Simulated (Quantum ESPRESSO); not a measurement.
# ZnSe (Stilleite): functionals and potentials for phonons, part 4 of 6

Aim: how far do the phonons of ZnSe (Stilleite) hang on the functional and the potentials?

Quantum ESPRESSO 7.5; DFT LDA, scalar-relativistic, plane waves, PseudoDojo norm-conserving pseudopotentials.

So far, highest optical zone-centre mode (no LO-TO term) (cm⁻¹): step 6 (modes with the sum rule) 219; step 11 (PBE PseudoDojo norm-conserving, cell volume +9.0 %) 196.

## Step 14: Ground state, PBE+D3(BJ), GBRV ultrasoft

Level of this step: DFT PBE+D3(BJ), scalar-relativistic, plane waves, GBRV ultrasoft pseudopotentials (Quantum ESPRESSO).

Contents of scf.in:

```
 &control
    calculation='scf',
    prefix='x',
    outdir='./tmp',
    pseudo_dir='./pseudo',
    tprnfor=.true.,
    tstress=.true.,
 /
 &system
    ibrav=0,
    nat=2,
    ntyp=2,
    ecutwfc=45.0,
    ecutrho=270.0,
    occupations='fixed',
    nbnd=15,
    vdw_corr='grimme-d3',
    dftd3_version=4,
    dftd3_threebody=.false.,
 /
 &electrons
    conv_thr=1.0d-12,
    mixing_beta=0.7,
    electron_maxstep=100,
 /
ATOMIC_SPECIES
 Zn     65.3800  Zn.upf
 Se     78.9710  Se.upf
CELL_PARAMETERS angstrom
    -2.826592810    0.000000000    2.826592810
     0.000000000    2.826592810    2.826592810
    -2.826592810    2.826592810    0.000000000
ATOMIC_POSITIONS crystal
 Zn     0.000000000   0.000000000   0.000000000
 Se     0.250000000   0.250000000   0.250000000
K_POINTS automatic
 8 8 8 0 0 0
```

Started as:

```console
$ OMP_NUM_THREADS=1 mpirun -n 4 pw.x -nk 4 -in scf.in > scf.out
```

The program printed:

```text
[banners, grids, parts of the stress and lines that vanish by symmetry left out]
[banner, memory and clock lines left out]
Program PWSCF v.7.5

[...]
kinetic-energy cutoff     =      45.0000  Ry
     charge density cutoff     =     270.0000  Ry
     scf convergence threshold =      1.0E-12
[...]
Exchange-correlation= SLA  PW   PBE  PBE
                           (   1   4   3   4   0   0   0)
[...]
24 Sym. Ops. (no inversion) found
[...]
number of k points=    29
[...]
End of self-consistent calculation
[...]
highest occupied, lowest unoccupied level (ev):     6.4579    7.7706
!    total energy              =    -505.30646952 Ry
[...]
convergence has been achieved in  10 iterations
[...]
atom    1 type  1   force =     0.00000000    0.00000000   -0.00000000
     atom    2 type  2   force =     0.00000000    0.00000000    0.00000000
     Total force =     0.000000     Total SCF correction =     0.000000
[...]
total   stress  (Ry/bohr**3)                   (kbar)     P=       -0.94
[...]
XML data file, charge density, pseudopotentials, collected wavefunctions
```

Elapsed: 7.7 s, on 4 MPI ranks of Arm Neoverse V1, shared host; 31 s of CPU time.

Read from the output:

| Item | Value |
| --- | --- |
| pressure | -0.09400 GPa |
| gap on the k-mesh | 1.313 eV |

## Step 15: Hessian of the dispersion term, PBE+D3(BJ), GBRV ultrasoft

The dispersion term is no part of the electronic response, so its second derivatives are made apart and read by ph.x.

Contents of d3hess.in:

```
 &input
    prefix='x',
    outdir='./tmp',
    step=0.001,
 /
```

Started as:

```console
$ d3hess.x -in d3hess.in > d3hess.out
```

The program printed:

```text
[banner, memory and clock lines left out]
Program d3hess v.7.5

     ./tmp/x.save/

     IMPORTANT: XC functional enforced from input :
     Exchange-correlation= PBE
                           (   1   4   3   4   0   0   0)
     Any further DFT definition will be discarded
     Please, verify this is what you really want

     G-vector sticks info

     Differentiation step:           0.001000000000
     DFT-D3 version:    4
     DFT-D3 threebody: F
     Using a general (and memory consuming) algorithm for any q

 |G(force)| =   1.0751952951343522E-002  supercell gradient
 |G(force)| =   1.6434878020392889E-008  supercell gradient for atoms in the unit cell
 |G(force)| =   1.6434878020392889E-008  unit cell gradient

     Number of images for CN:    7   7   7

     Number of images for VdW:   16  16  16

     DFT-D3 dispersion forces in the unit cell:
     atom    1 type  1   force =    -0.00000001    0.00000001    0.00000001
     atom    2 type  2   force =     0.00000001   -0.00000001   -0.00000001

     Number of cells replicated along each semiaxis:   16  16  16

     Number of cells used for Hessian allocations:   16  16  16
     Number of cells in the supercell (Hessian):     35937
     Number of atoms in the supercell (Hessian):     71874
     Hessian allocation dimensions:   1293732

     Three body terms in DFT-D3 disabled for Hessian calculation
     Displacement step:    1   1  -1

 |G(force)| =   1.3726639710186292E-002  supercell gradient
 |G(force)| =   1.0742901748860483E-007  supercell gradient for atoms in the unit cell
 |G(force)| =   1.0742901748860483E-007  unit cell gradient
     Displacement step:    1   1   1

 |G(force)| =   1.3726435757391017E-002  supercell gradient
 |G(force)| =   1.1841392393551008E-007  supercell gradient for atoms in the unit cell
 |G(force)| =   1.1841392393551008E-007  unit cell gradient
 |H(unit cell)| =   2.1488656587072165E-007
     Displacement step:    1   2  -1

 |G(force)| =   1.3726435757391138E-002  supercell gradient
 |G(force)| =   1.1841392393316422E-007  supercell gradient for atoms in the unit cell
 |G(force)| =   1.1841392393316422E-007  unit cell gradient
     Displacement step:    1   2   1

 |G(force)| =   1.3726639710186344E-002  supercell gradient
 |G(force)| =   1.0742901749145176E-007  supercell gradient for atoms in the unit cell
 |G(force)| =   1.0742901749145176E-007  unit cell gradient
 |H(unit cell)| =   2.1488656586684115E-007
     Displacement step:    1   3  -1

 |G(force)| =   1.3726435757390978E-002  supercell gradient
 |G(force)| =   1.1841392393488500E-007  supercell gradient for atoms in the unit cell
 |G(force)| =   1.1841392393488500E-007  unit cell gradient
     Displacement step:    1   3   1

 |G(force)| =   1.3726639710186301E-002  supercell gradient
 |G(force)| =   1.0742901748905273E-007  supercell gradient for atoms in the unit cell
 |G(force)| =   1.0742901748905273E-007  unit cell gradient
 |H(unit cell)| =   2.1488656586713123E-007
     Displacement step:    2   1  -1

 |G(force)| =   1.0751638040630833E-002  supercell gradient
 |G(force)| =   9.2167653739077096E-008  supercell gradient for atoms in the unit cell
 |G(force)| =   9.2167653739077096E-008  unit cell gradient
     Displacement step:    2   1   1

 |G(force)| =   1.0752408054273983E-002  supercell gradient
 |G(force)| =   8.1182747298943684E-008  supercell gradient for atoms in the unit cell
 |G(force)| =   8.1182747298943684E-008  unit cell gradient
 |H(unit cell)| =   1.6239402548020897E-007
     Displacement step:    2   2  -1

 |G(force)| =   1.0752408054274082E-002  supercell gradient
 |G(force)| =   8.1182747293196129E-008  supercell gradient for atoms in the unit cell
 |G(force)| =   8.1182747293196129E-008  unit cell gradient
     Displacement step:    2   2   1

 |G(force)| =   1.0751638040630790E-002  supercell gradient
 |G(force)| =   9.2167653738050823E-008  supercell gradient for atoms in the unit cell
 |G(force)| =   9.2167653738050823E-008  unit cell gradient
 |H(unit cell)| =   1.6239402548099822E-007
     Displacement step:    2   3  -1

 |G(force)| =   1.0752408054274075E-002  supercell gradient
 |G(force)| =   8.1182747299457304E-008  supercell gradient for atoms in the unit cell
 |G(force)| =   8.1182747299457304E-008  unit cell gradient
     Displacement step:    2   3   1

 |G(force)| =   1.0751638040630777E-002  supercell gradient
 |G(force)| =   9.2167653739690706E-008  supercell gradient for atoms in the unit cell
 |G(force)| =   9.2167653739690706E-008  unit cell gradient
 |H(unit cell)| =   1.6239402548260544E-007

     Writing Hessian on file: ./tmp/x.hess
```

It took 1.9 s on 1 thread.

## Step 16: Zone-centre response, PBE+D3(BJ), GBRV ultrasoft

It starts from a fresh copy of the ground state of step 14.

Contents of ph.in:

```
phonons
 &inputph
    prefix='x',
    outdir='./tmp',
    fildyn='g.dyn',
    tr2_ph=1.0d-18,
    epsil=.true.,
 /
0.000000000000 0.000000000000 0.000000000000
```

Started as:

```console
$ OMP_NUM_THREADS=1 mpirun -n 4 ph.x -nk 4 -in ph.in > ph.out
```

The program printed:

```text
[banners, grids, parts of the stress and lines that vanish by symmetry left out]
[banner, memory and clock lines left out]
Program PHONON v.7.5

[...]
Exchange-correlation= PBE
                           (   1   4   3   4   0   0   0)
[...]
kinetic-energy cut-off    =      45.0000  Ry
     charge density cut-off    =     270.0000  Ry
     convergence threshold     =      1.0E-18
[...]
Exchange-correlation= PBE
                           (   1   4   3   4   0   0   0)
[...]
q = (   0.0000000   0.0000000   0.0000000 )
     25 Sym.Ops. (with q -> -q+G )
     G cutoff =  390.2638  (  22995 G-vectors)     FFT grid: ( 40, 40, 40)
     G cutoff =  260.1759  (  12387 G-vectors)  smooth grid: ( 36, 36, 36)
     number of k points=    29
[...]
Mode symmetry, T_d (-43m)  point group:
[...]
Dielectric constant
[...]
End of electric fields calculation
          Dielectric constant in cartesian axis
[...]
Ey  (       -0.00000        2.04805       -0.00000 )
      Ez  (        0.00000       -0.00000        2.04805 )
           atom    2  Se    Mean Z*:       -2.09228
      Ex  (       -2.09228       -0.00000       -0.00000 )
      Ey  (       -0.00000       -2.09228       -0.00000 )
      Ez  (       -0.00000       -0.00000       -2.09228 )
          Effective charges Sum: Mean:       -0.04424
[...]
Effective charges (d Force / dE) in cartesian axis with asr applied:
           atom    1  Zn    Mean Z*:        2.07017
[...]
atom    2  Se    Mean Z*:       -2.07017
[...]
q = (    0.000000000   0.000000000   0.000000000 )
[...]
freq (    1) =       0.076877 [THz] =       2.564325 [cm-1]
     freq (    2) =       0.076877 [THz] =       2.564325 [cm-1]
     freq (    3) =       0.076877 [THz] =       2.564325 [cm-1]
     freq (    4) =       6.282507 [THz] =     209.561889 [cm-1]
     freq (    5) =       6.282507 [THz] =     209.561889 [cm-1]
     freq (    6) =       6.282507 [THz] =     209.561889 [cm-1]
[...]
Mode symmetry, T_d (-43m)  point group:
     freq (   1-   3) =          2.6  [cm-1]   --> T_2  G_15 P_4   I+R
     freq (   4-   6) =        209.6  [cm-1]   --> T_2  G_15 P_4   I+R
```

Elapsed: 3.4 min, on 4 MPI ranks.

Read from the output:

| Property | Result |
| --- | --- |
| miss of the charge sum rule | 0.04423 e |
| largest acoustic frequency at the zone centre before the sum rule | 2.56 cm⁻¹ |
| highest optical zone-centre mode (no LO-TO term) | 209.6 cm⁻¹ |
| lowest optical zone-centre mode | 209.6 cm⁻¹ |
| mean high-frequency dielectric constant | 7.880 |
| largest Born charge in size (third of the trace) | 2.092 e |

Born charge (rows field, columns displacement), before the sum rule (e), principal values of the symmetric part by kind of site:

```
atom  atoms with these values    low  middle   high   mean
 Zn1                        1   2.05    2.05   2.05   2.05
 Se2                        1  -2.09   -2.09  -2.09  -2.09
```

In full for Se2:

```
-2.09  0.00  0.00
 0.00 -2.09  0.00
 0.00  0.00 -2.09
```

The acoustic modes at Γ come out as far as 2.6 cm⁻¹ from zero, where they should vanish, a small numerical error; the Born charges miss their sum rule by 0.044 e, which is fair.

## Step 17: Zone-centre analysis, PBE+D3(BJ), GBRV ultrasoft

Contents of dynmat.in:

```
 &input
    fildyn='g.dyn',
    asr='simple',
    fileig='dynmat.eig',
    lperm=.true.,
 /
```

Started as:

```console
$ dynmat.x -in dynmat.in > dynmat.out
```

The program printed:

```text
[banners, grids, parts of the stress and lines that vanish by symmetry left out]
[banner, memory and clock lines left out]
Program DYNMAT v.7.5

     Reading Dynamical Matrix from file g.dyn
     ...Force constants read
     ...epsilon and Z* read
     A direction for q was not specified:TO-LO splitting will be absent

     Polarizability (A^3 units)
     multiply by 0.303635 for Clausius-Mossotti correction
        24.729559   -0.000000    0.000000
        -0.000000   24.729559    0.000000
[...]
IR activities are in (D/A)^2/amu units

# mode   [cm-1]    [THz]      IR
    1     -0.00   -0.0000    0.0000
    2     -0.00   -0.0000    0.0000
    3      0.00    0.0000    0.0000
    4    209.55    6.2820    2.7643
    5    209.55    6.2820    2.7643
    6    209.55    6.2820    2.7643

Electronic dielectric permittivity tensor (relative, adimensional)
[...]
... with zone-center polar mode contributions
[...]
-0.000000   10.853064   -0.000000
         0.000000   -0.000000   10.853064
```

Run time: 0.46 s. Hardware: 1 thread.

Numbers from this step:

```
mean static dielectric constant : 10.85
```

Unit eigenvectors of the mass-weighted matrix after the sum rule; no LO-TO term. The modes at Γ (shares of kinetic energy by element, %):

```csv
mode,frequency (cm⁻¹),symmetry,Zn %,Se %
1,0.0,acoustic,45,55
2,0.0,acoustic,45,55
3,0.0,acoustic,45,55
4,209.6,T2,55,45
5,209.6,T2,55,45
6,209.6,T2,55,45
```

With PBE+D3(BJ) and GBRV ultrasoft the highest optical mode lies at 210 cm⁻¹, -4.4 % from the first level, in a cell 4.7 % larger.

## Step 18: Check by a frozen phonon, PBE+D3(BJ), GBRV ultrasoft

The atoms are moved along one mode, by 0.015 Å at most in any Cartesian component, and the restoring forces give its frequency without the response code: a check of the response kernel of this functional.

Contents of frozen.in:

```
 &control
    calculation='scf',
    prefix='x',
    outdir='./tmp',
    pseudo_dir='./pseudo',
    tprnfor=.true.,
 /
 &system
    ibrav=0,
    nat=2,
    ntyp=2,
    ecutwfc=45.0,
    ecutrho=270.0,
    occupations='fixed',
    nbnd=15,
    vdw_corr='grimme-d3',
    dftd3_version=4,
    dftd3_threebody=.false.,
 /
 &electrons
    conv_thr=1.0d-11,
    mixing_beta=0.7,
    electron_maxstep=100,
 /
ATOMIC_SPECIES
 Zn     65.3800  Zn.upf
 Se     78.9710  Se.upf
CELL_PARAMETERS angstrom
    -2.826592810    0.000000000    2.826592810
     0.000000000    2.826592810    2.826592810
    -2.826592810    2.826592810    0.000000000
ATOMIC_POSITIONS crystal
 Zn    -0.002016961   0.003289782   0.002016961
 Se     0.251669717   0.247276220   0.248330283
K_POINTS automatic
 8 8 8 0 0 0
```

Started as:

```console
$ OMP_NUM_THREADS=1 mpirun -n 4 pw.x -nk 4 -in frozen.in > frozen.out
```

The program printed:

```text
[banners, grids, parts of the stress and lines that vanish by symmetry left out]
[banner, memory and clock lines left out]
Program PWSCF v.7.5

[...]
kinetic-energy cutoff     =      45.0000  Ry
     charge density cutoff     =     270.0000  Ry
     scf convergence threshold =      1.0E-11
[...]
Exchange-correlation= SLA  PW   PBE  PBE
                           (   1   4   3   4   0   0   0)
[...]
number of k points=   260
[...]
c_bands:  1 eigenvalues not converged
[...]
End of self-consistent calculation
[...]
highest occupied, lowest unoccupied level (ev):     6.4883    7.7710
!    total energy              =    -505.30630078 Ry
[...]
convergence has been achieved in  10 iterations
[...]
atom    1 type  1   force =     0.00014861   -0.00615745   -0.00148111
     atom    2 type  2   force =    -0.00014861    0.00615745    0.00148111
     Total force =     0.008959     Total SCF correction =     0.000000

     XML data file, charge density, pseudopotentials, collected wavefunctions
```

It took 47 s on 4 MPI ranks.

Numbers from this step:

```yaml
gap_on_the_k_mesh: 1.283 eV
frequency_from_the_forces: 209.5 cm⁻¹
frequency_from_linear_response: 209.6 cm⁻¹
```

The forces give 209.5 cm⁻¹ against 209.6 cm⁻¹ from linear response after the sum rule.

## Step 19: Relaxation, Wu-Cohen GGA, GBRV ultrasoft

The potential files stay those of the level before; they were made for another functional, which input_dft overrides.

This step: DFT Wu-Cohen GGA, scalar-relativistic, plane waves, GBRV ultrasoft pseudopotentials (Quantum ESPRESSO 7.5).

Contents of relax.in:

```
 &control
    calculation='vc-relax',
    prefix='x',
    outdir='./tmp',
    pseudo_dir='./pseudo',
    tprnfor=.true.,
    tstress=.true.,
    forc_conv_thr=2.0d-05,
    etot_conv_thr=1.0d-07,
    nstep=40,
 /
 &system
    ibrav=0,
    nat=2,
    ntyp=2,
    ecutwfc=54,
    ecutrho=324.0,
    input_dft='wc',
    occupations='fixed',
    nbnd=15,
 /
 &electrons
    conv_thr=1.0d-11,
    mixing_beta=0.7,
    electron_maxstep=100,
 /
 &ions
 /
 &cell
    press_conv_thr=0.2,
 /
ATOMIC_SPECIES
 Zn     65.3800  Zn.upf
 Se     78.9710  Se.upf
CELL_PARAMETERS angstrom
    -2.783292649    0.000000000    2.783292649
     0.000000000    2.783292649    2.783292649
    -2.783292649    2.783292649    0.000000000
ATOMIC_POSITIONS crystal
 Zn     0.000000000   0.000000000   0.000000000
 Se     0.250000000   0.250000000   0.250000000
K_POINTS automatic
 8 8 8 0 0 0
```

Started as:

```console
$ OMP_NUM_THREADS=1 mpirun -n 4 pw.x -nk 4 -in relax.in > relax.out
```

The program printed:

```text
[banners, grids, parts of the stress and lines that vanish by symmetry left out]
[banner, memory and clock lines left out]
Program PWSCF v.7.5

[...]
Exchange-correlation= WC
                           (   1   4  11   4   0   0   0)
[...]
kinetic-energy cutoff     =      54.0000  Ry
     charge density cutoff     =     324.0000  Ry
     scf convergence threshold =      1.0E-11
[...]
energy convergence thresh.=      1.0E-07
     force convergence thresh. =      2.0E-05
     press convergence thresh. =      2.0E-01
     Exchange-correlation= WC
                           (   1   4  11   4   0   0   0)
[...]
24 Sym. Ops. (no inversion) found
[...]
number of k points=    29
[...]
End of self-consistent calculation
[...]
highest occupied, lowest unoccupied level (ev):     6.9498    8.2732
!    total energy              =    -504.92459510 Ry
[...]
kinetic-energy cutoff     =      54.0000  Ry
     charge density cutoff     =     324.0000  Ry
     scf convergence threshold =      1.0E-13
[...]
press convergence thresh. =      2.0E-01
     Exchange-correlation= WC
                           (   1   4  11   4   0   0   0)
[...]
24 Sym. Ops. (no inversion) found
[...]
number of k points=    29
[...]
End of self-consistent calculation
[...]
highest occupied, lowest unoccupied level (ev):     6.4506    7.6300
!    total energy              =    -504.92561284 Ry
[...]
convergence has been achieved in  12 iterations
[...]
atom    1 type  1   force =    -0.00000000   -0.00000000    0.00000000
     atom    2 type  2   force =     0.00000000    0.00000000   -0.00000000
     Total force =     0.000000     Total SCF correction =     0.000000
[...]
total   stress  (Ry/bohr**3)                   (kbar)     P=        0.50
[...]
XML data file, charge density, pseudopotentials, collected wavefunctions
```

Wall time 38 s (4 MPI ranks).

Relaxation path:

```
step  energy less that of the first step (eV)  largest force (eV/Å)  pressure (GPa)  volume (Å³)
   1                                   0.0000                0.0000            2.63        43.12
   2                                  -0.0077                0.0000            1.60        43.70
   3                                  -0.0120                0.0000            0.55        44.35
   4                                  -0.0126                0.0000            0.02        44.69
   5                                  -0.0126                0.0000            0.00        44.70
   6                                  -0.0138                0.0000            0.05        44.70
```

| conventional cell, symmetrised | before | after | change |
| --- | --- | --- | --- |
| a (Å) | 5.567 | 5.634 | +1.2 % |
| b (Å) | 5.567 | 5.634 | +1.2 % |
| c (Å) | 5.567 | 5.634 | +1.2 % |
| volume (Å³/atom) | 21.56 | 22.35 | +3.7 % |

The relaxed structure:

```
CELL_PARAMETERS angstrom
-2.81688 0.00000 2.81688
0.00000 2.81688 2.81688
-2.81688 2.81688 0.00000
ATOMIC_POSITIONS crystal
Zn 0.00000 0.00000 0.00000
Se 0.25000 0.25000 0.25000
```

Read from the output:

| Property | Result |
| --- | --- |
| volume per atom | 22.35 Å³ |
| pressure | 0.05000 GPa |
| gap on the k-mesh | 1.179 eV |

The volume changes by +3.7 % from the cell with which this run began.

## Step 20: Self-consistent run for the response, Wu-Cohen GGA, GBRV ultrasoft

scf.in: that of step 14 with these lines changed.

```diff
@@ -14,7 +14,5 @@
     ecutrho=270.0,
+    input_dft='wc',
     occupations='fixed',
     nbnd=15,
-    vdw_corr='grimme-d3',
-    dftd3_version=4,
-    dftd3_threebody=.false.,
  /
@@ -29,5 +27,5 @@
 CELL_PARAMETERS angstrom
-    -2.826592810    0.000000000    2.826592810
-     0.000000000    2.826592810    2.826592810
-    -2.826592810    2.826592810    0.000000000
+    -2.816881424    0.000000000    2.816881424
+     0.000000000    2.816881424    2.816881424
+    -2.816881424    2.816881424    0.000000000
 ATOMIC_POSITIONS crystal
```

Started as:

```console
$ OMP_NUM_THREADS=1 mpirun -n 4 pw.x -nk 4 -in scf.in > scf.out
```

The program printed:

```text
[banners, grids, parts of the stress and lines that vanish by symmetry left out]
[banner, memory and clock lines left out]
Program PWSCF v.7.5

[...]
Exchange-correlation= WC
                           (   1   4  11   4   0   0   0)
[...]
kinetic-energy cutoff     =      45.0000  Ry
     charge density cutoff     =     270.0000  Ry
     scf convergence threshold =      1.0E-12
[...]
Exchange-correlation= WC
                           (   1   4  11   4   0   0   0)
[...]
24 Sym. Ops. (no inversion) found
[...]
number of k points=    29
[...]
End of self-consistent calculation
[...]
highest occupied, lowest unoccupied level (ev):     6.4513    7.6298
!    total energy              =    -504.92415554 Ry
[...]
convergence has been achieved in  10 iterations
[...]
atom    1 type  1   force =    -0.00000000    0.00000000   -0.00000000
     atom    2 type  2   force =    -0.00000000    0.00000000    0.00000000
     Total force =     0.000000     Total SCF correction =     0.000000
[...]
total   stress  (Ry/bohr**3)                   (kbar)     P=       -1.24
[...]
XML data file, charge density, pseudopotentials, collected wavefunctions
```

Elapsed: 8 s, on 4 MPI ranks.

This step gave:

| Property | Result |
| --- | --- |
| pressure | -0.124 GPa |

(Part 4 of 6 ends here.)

[Host names and launcher messages were left out of these logs when they were recorded.]

[Logs are printed without paths, hosts, clocks, repeated set-up lines and the standing remarks that a program may print on its own settings, such as how far it seeks lower states.]

[Hosts, paths, dates, database ids (printed as entryN), source tags and the programs' standing remarks are cut or masked in the printed files.]
